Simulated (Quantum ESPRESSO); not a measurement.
# CdS (Hawleyite): zone-centre phonons

Aim: the zone-centre modes of CdS (Hawleyite).

Method: DFT LDA, scalar-relativistic, plane waves, PseudoDojo norm-conserving pseudopotentials, in Quantum ESPRESSO 7.5.

### Step 1. Starting point

The structure is cubic, space group F-43m (No. 216). Conventional cell: a = 5.833 Å, b = 5.833 Å, c = 5.833 Å, α = 90.00°, β = 90.00°, γ = 90.00°. Nearest to Cd lie 4 S at 2.53 Å. Nearest to S lie 4 Cd at 2.53 Å. Farther neighbours and most contacts between anions are not listed.

### Step 2. A first look

Before anything dear is run, a loose run with smearing shows whether this is a metal and how far the cell is from rest.

Contents of probe.in:

```
&control
   calculation = 'scf'
   prefix = 'x'
   outdir = './tmp'
   pseudo_dir = './pseudo'
   tprnfor = .true.
   tstress = .true.
   verbosity = 'high'
/
&system
   ibrav = 2
   celldm(1) = 11.02277248
   nat = 2
   ntyp = 2
   ecutwfc = 112.0
   occupations = 'smearing'
   smearing = 'gaussian'
   degauss = 0.01
/
&electrons
   conv_thr = 1.0d-07
   mixing_beta = 0.7
   electron_maxstep = 100
/
ATOMIC_SPECIES
 Cd    112.4140  Cd.upf
 S      32.0600  S.upf
ATOMIC_POSITIONS crystal
 Cd     0.000000000   0.000000000   0.000000000
 S      0.250000000   0.250000000   0.250000000
K_POINTS automatic
 6 6 6 0 0 0
```

Started as:

```
$ OMP_NUM_THREADS=1 mpirun -n 8 pw.x -nk 8 -in probe.in > probe.out
```

Output:

```text
[banners, grids, parts of the stress and lines that vanish by symmetry left out]
Program PWSCF v.7.5
     bravais-lattice index     =            2
     lattice parameter (alat)  =      11.0228  a.u.
[...]
kinetic-energy cutoff     =     112.0000  Ry
     charge density cutoff     =     448.0000  Ry
     scf convergence threshold =      1.0E-07
[...]
Exchange-correlation= SLA  PW   NOGX NOGC
                           (   1   4   0   0   0   0   0)
[...]
24 Sym. Ops. (no inversion) found
[...]
(     0          1          0      )
                  (     0          0          1      )
[...]
(  0.0000000  1.0000000  0.0000000 )
                  (  0.0000000  0.0000000  1.0000000 )
[...]
(     1          0         -1      )
                  (     0          0         -1      )
[...]
(  0.0000000  1.0000000  0.0000000 )
[...]
(    -1          0          1      )
                  (    -1          0          0      )
[...]
(  0.0000000  0.0000000  1.0000000 )
                  (  0.0000000 -1.0000000  0.0000000 )
[...]
number of k points=    16  Gaussian smearing, width (Ry)=  0.0100
[...]
End of self-consistent calculation
[...]
the Fermi energy is     7.1471 ev
!    total energy              =    -372.77649468 Ry
[...]
convergence has been achieved in   7 iterations
[...]
atom    1 type  1   force =    -0.00000000    0.00000000    0.00000000
     atom    2 type  2   force =     0.00000000    0.00000000   -0.00000000
[...]
Total force =     0.000000     Total SCF correction =     0.000000
[...]
total   stress  (Ry/bohr**3)                   (kbar)     P=      -23.76
[...]
XML data file, charge density, pseudopotentials, collected wavefunctions

   JOB DONE.
```

Run time: 5.7 s. Hardware: 8 MPI ranks of Arm Neoverse V1, shared host; 45 s of CPU time.

Read from the output:

```yaml
volume_per_atom: 24.81 Å³
pressure: -2.376 GPa
gap_on_the_k_mesh: 0.8604 eV
```

A gap of 0.86 eV opens on this mesh, so the crystal is taken as an insulator; the start stands at -2.4 GPa.

### Step 3. Relaxing the cell and atoms

The relaxation runs at a cutoff a fifth above that of the response, since stress converges more slowly with the basis than frequencies do. Forces and stress are brought to rest with tight thresholds.

Contents of relax.in:

```
&control
   calculation = 'vc-relax'
   prefix = 'x'
   outdir = './tmp'
   pseudo_dir = './pseudo'
   tprnfor = .true.
   tstress = .true.
   forc_conv_thr = 2.0d-05
   etot_conv_thr = 1.0d-07
   nstep = 40
/
&system
   ibrav = 2
   celldm(1) = 11.02277248
   nat = 2
   ntyp = 2
   ecutwfc = 134
   occupations = 'fixed'
   nbnd = 15
/
&electrons
   conv_thr = 1.0d-11
   mixing_beta = 0.7
   electron_maxstep = 100
/
&ions
/
&cell
   press_conv_thr = 0.2
/
ATOMIC_SPECIES
 Cd    112.4140  Cd.upf
 S      32.0600  S.upf
ATOMIC_POSITIONS crystal
 Cd     0.000000000   0.000000000   0.000000000
 S      0.250000000   0.250000000   0.250000000
K_POINTS automatic
 8 8 8 0 0 0
```

Started as:

```
$ OMP_NUM_THREADS=1 mpirun -n 8 pw.x -nk 8 -in relax.in > relax.out
```

Output:

```text
[banners, grids, parts of the stress and lines that vanish by symmetry left out]
[banner, memory and clock lines left out]
Program PWSCF v.7.5

[...]
kinetic-energy cutoff     =     134.0000  Ry
     charge density cutoff     =     536.0000  Ry
     scf convergence threshold =      1.0E-11
[...]
energy convergence thresh.=      1.0E-07
     force convergence thresh. =      2.0E-05
     press convergence thresh. =      2.0E-01
     Exchange-correlation= SLA  PW   NOGX NOGC
                           (   1   4   0   0   0   0   0)
[...]
24 Sym. Ops. (no inversion) found
[...]
number of k points=    29
[...]
End of self-consistent calculation
[...]
highest occupied, lowest unoccupied level (ev):     6.7030    7.5651
!    total energy              =    -372.77673420 Ry
[...]
convergence has been achieved in  10 iterations
[...]
atom    1 type  1   force =     0.00000000    0.00000000    0.00000000
     atom    2 type  2   force =    -0.00000000    0.00000000   -0.00000000
     Total force =     0.000000     Total SCF correction =     0.000000
[...]
total   stress  (Ry/bohr**3)                   (kbar)     P=      -23.63
[...]
number of bfgs steps    =   0
[...]
CELL_PARAMETERS (alat= 11.02277248)
[...]
ATOMIC_POSITIONS (crystal)
Cd               0.0000000000        0.0000000000        0.0000000000
S                0.2500000000        0.2500000000        0.2500000000
[...]
New effective cutoffs (rho, wfc):  538.49  135.07
[...]
End of self-consistent calculation
[...]
highest occupied, lowest unoccupied level (ev):     6.8766    7.7643
!    total energy              =    -372.77728437 Ry
[...]
convergence has been achieved in   7 iterations
[...]
atom    1 type  1   force =    -0.00000000   -0.00000000   -0.00000000
     atom    2 type  2   force =     0.00000000    0.00000000    0.00000000
     Total force =     0.000000     Total SCF correction =     0.000000
[...]
total   stress  (Ry/bohr**3)                   (kbar)     P=      -16.57
[...]
number of bfgs steps    =   1
[...]
CELL_PARAMETERS (alat= 11.02277248)
[...]
ATOMIC_POSITIONS (crystal)
Cd              -0.0000000000       -0.0000000000        0.0000000000
S                0.2500000000        0.2500000000        0.2500000000
[...]
New effective cutoffs (rho, wfc):  545.06  136.72
[...]
End of self-consistent calculation
[...]
highest occupied, lowest unoccupied level (ev):     7.1433    8.0692
!    total energy              =    -372.77772866 Ry
[...]
convergence has been achieved in   8 iterations
[...]
atom    1 type  1   force =    -0.00000000    0.00000000    0.00000000
     atom    2 type  2   force =     0.00000000    0.00000000    0.00000000
     Total force =     0.000000     Total SCF correction =     0.000000
[...]
total   stress  (Ry/bohr**3)                   (kbar)     P=       -5.14
[...]
number of bfgs steps    =   2
[...]
CELL_PARAMETERS (alat= 11.02277248)
[...]
ATOMIC_POSITIONS (crystal)
[...]
New effective cutoffs (rho, wfc):  548.00  137.46
[...]
End of self-consistent calculation
[...]
highest occupied, lowest unoccupied level (ev):     7.2635    8.2062
!    total energy              =    -372.77777238 Ry
[...]
convergence has been achieved in   8 iterations
[...]
atom    1 type  1   force =     0.00000000    0.00000000    0.00000000
     atom    2 type  2   force =    -0.00000000   -0.00000000   -0.00000000
     Total force =     0.000000     Total SCF correction =     0.000000
[...]
total   stress  (Ry/bohr**3)                   (kbar)     P=        0.25
[...]
number of bfgs steps    =   3
[...]
CELL_PARAMETERS (alat= 11.02277248)
[...]
ATOMIC_POSITIONS (crystal)
[...]
New effective cutoffs (rho, wfc):  547.86  137.42
[...]
End of self-consistent calculation
[...]
highest occupied, lowest unoccupied level (ev):     7.2578    8.1997
!    total energy              =    -372.77777248 Ry
[...]
convergence has been achieved in   6 iterations
[...]
atom    1 type  1   force =    -0.00000000   -0.00000000    0.00000000
     atom    2 type  2   force =     0.00000000    0.00000000   -0.00000000
     Total force =     0.000000     Total SCF correction =     0.000000
[...]
total   stress  (Ry/bohr**3)                   (kbar)     P=       -0.00
[...]
number of bfgs steps    =   4
[...]
small trust_radius: resetting bfgs history
[...]
CELL_PARAMETERS (alat= 11.02277248)
[...]
ATOMIC_POSITIONS (crystal)
[...]
New effective cutoffs (rho, wfc):  547.86  137.42
[...]
End of self-consistent calculation
[...]
highest occupied, lowest unoccupied level (ev):     7.2578    8.1998
!    total energy              =    -372.77777248 Ry
[...]
convergence has been achieved in   1 iterations
[...]
atom    1 type  1   force =    -0.00000000   -0.00000000   -0.00000000
     atom    2 type  2   force =    -0.00000000   -0.00000000    0.00000000
     Total force =     0.000000     Total SCF correction =     0.000000
[...]
total   stress  (Ry/bohr**3)                   (kbar)     P=       -0.00
[...]
bfgs converged in   6 scf cycles and   5 bfgs steps
[...]
End of BFGS Geometry Optimization
     Final enthalpy           =    -372.7777724846 Ry
     File ./tmp/x.bfgs deleted, as requested
[...]
CELL_PARAMETERS (alat= 11.02277248)
[...]
ATOMIC_POSITIONS (crystal)
Cd              -0.0000000000       -0.0000000000        0.0000000000
S                0.2500000000        0.2500000000        0.2500000000
[...]
Final scf calculation at the relaxed structure.
[...]
kinetic-energy cutoff     =     134.0000  Ry
     charge density cutoff     =     536.0000  Ry
     scf convergence threshold =      1.0E-13
[...]
press convergence thresh. =      2.0E-01
     Exchange-correlation= SLA  PW   NOGX NOGC
                           (   1   4   0   0   0   0   0)
[...]
24 Sym. Ops. (no inversion) found
[...]
number of k points=    29
[...]
End of self-consistent calculation
[...]
highest occupied, lowest unoccupied level (ev):     7.2578    8.1998
!    total energy              =    -372.77776780 Ry
[...]
convergence has been achieved in  11 iterations
[...]
atom    1 type  1   force =    -0.00000000    0.00000000    0.00000000
     atom    2 type  2   force =     0.00000000    0.00000000    0.00000000
     Total force =     0.000000     Total SCF correction =     0.000000
[...]
total   stress  (Ry/bohr**3)                   (kbar)     P=        0.01
[...]
XML data file, charge density, pseudopotentials, collected wavefunctions
```

Run time: 61 s. Hardware: 8 MPI ranks; 8.1 min of CPU time.

Step by step:

| step | energy less that of the first step (eV) | largest force (eV/Å) | pressure (GPa) | volume (Å³) |
| --- | --- | --- | --- | --- |
| 1 | 0.0000 | 0.0000 | -2.36 | 49.62 |
| 2 | -0.0075 | 0.0000 | -1.66 | 49.02 |
| 3 | -0.0135 | 0.0000 | -0.51 | 48.14 |
| 4 | -0.0141 | 0.0000 | 0.03 | 47.75 |
| 5 | -0.0141 | 0.0000 | 0.00 | 47.77 |
| 6 | -0.0141 | 0.0000 | 0.00 | 47.77 |
| 7 | -0.0141 | 0.0000 | 0.00 | 47.77 |

| conventional cell, symmetrised | before | after | change |
| --- | --- | --- | --- |
| a (Å) | 5.833 | 5.760 | -1.3 % |
| b (Å) | 5.833 | 5.760 | -1.3 % |
| c (Å) | 5.833 | 5.760 | -1.3 % |
| volume (Å³/atom) | 24.81 | 23.88 | -3.7 % |

Final coordinates:

```
Cd S
1.0
    -2.87982    0.00000    2.87982
     0.00000    2.87982    2.87982
    -2.87982    2.87982    0.00000
Cd S
1 1
Cartesian
  0.0000 0.0000 0.0000
  -1.4399 1.4399 1.4399
```

The last row of the table of steps is pw.x's closing run on a basis chosen anew for the final cell, so its energy can jump.

Numbers from this step:

| Quantity | Value |
| --- | --- |
| volume per atom | 23.88 Å³ |
| pressure | 0.001 GPa |
| gap on the k-mesh | 0.9420 eV |

The volume changes by -3.7 % from the cell with which this run began.

### Step 4. Self-consistent run for the response

Perturbation theory inherits every error of the wavefunctions, so the threshold is set near the limit of the arithmetic. With a gap, occupations are fixed, which also allows the response to an electric field.

Contents of scf.in:

```
&control
   calculation = 'scf'
   prefix = 'x'
   outdir = './tmp'
   pseudo_dir = './pseudo'
   tprnfor = .true.
   tstress = .true.
/
&system
   ibrav = 2
   celldm(1) = 10.88415168
   nat = 2
   ntyp = 2
   ecutwfc = 112.0
   occupations = 'fixed'
   nbnd = 15
/
&electrons
   conv_thr = 1.0d-12
   mixing_beta = 0.7
   electron_maxstep = 100
/
ATOMIC_SPECIES
 Cd    112.4140  Cd.upf
 S      32.0600  S.upf
ATOMIC_POSITIONS crystal
 Cd     0.000000000   0.000000000   0.000000000
 S      0.250000000   0.250000000   0.250000000
K_POINTS automatic
 8 8 8 0 0 0
```

Started as:

```
$ OMP_NUM_THREADS=1 mpirun -n 8 pw.x -nk 8 -in scf.in > scf.out
```

Output:

```text
[banners, grids, parts of the stress and lines that vanish by symmetry left out]
[banner, memory and clock lines left out]
Program PWSCF v.7.5

[...]
kinetic-energy cutoff     =     112.0000  Ry
     charge density cutoff     =     448.0000  Ry
     scf convergence threshold =      1.0E-12
[...]
Exchange-correlation= SLA  PW   NOGX NOGC
                           (   1   4   0   0   0   0   0)
[...]
24 Sym. Ops. (no inversion) found
[...]
number of k points=    29
[...]
End of self-consistent calculation
[...]
highest occupied, lowest unoccupied level (ev):     7.2579    8.1998
!    total energy              =    -372.77773824 Ry
[...]
convergence has been achieved in  11 iterations
[...]
atom    1 type  1   force =    -0.00000000    0.00000000    0.00000000
     atom    2 type  2   force =     0.00000000   -0.00000000   -0.00000000
     Total force =     0.000000     Total SCF correction =     0.000000
[...]
total   stress  (Ry/bohr**3)                   (kbar)     P=        0.02
[...]
XML data file, charge density, pseudopotentials, collected wavefunctions
```

Wall time 12 s (8 MPI ranks); 97 s of CPU time.

Read from the output:

- pressure: 0.002 GPa
- gap on the k-mesh: 0.9419 eV

The cell stands at 0.002 GPa, close enough for phonons.

[end of part 1 of 2]

[Host names and launcher messages were left out of these logs when they were recorded.]

[Logs are printed without paths, hosts, clocks, repeated set-up lines and the standing remarks that a program may print on its own settings, such as how far it seeks lower states.]

[Hosts, paths, dates, database ids (printed as entryN), source tags and the programs' standing remarks are cut or masked in the printed files.]
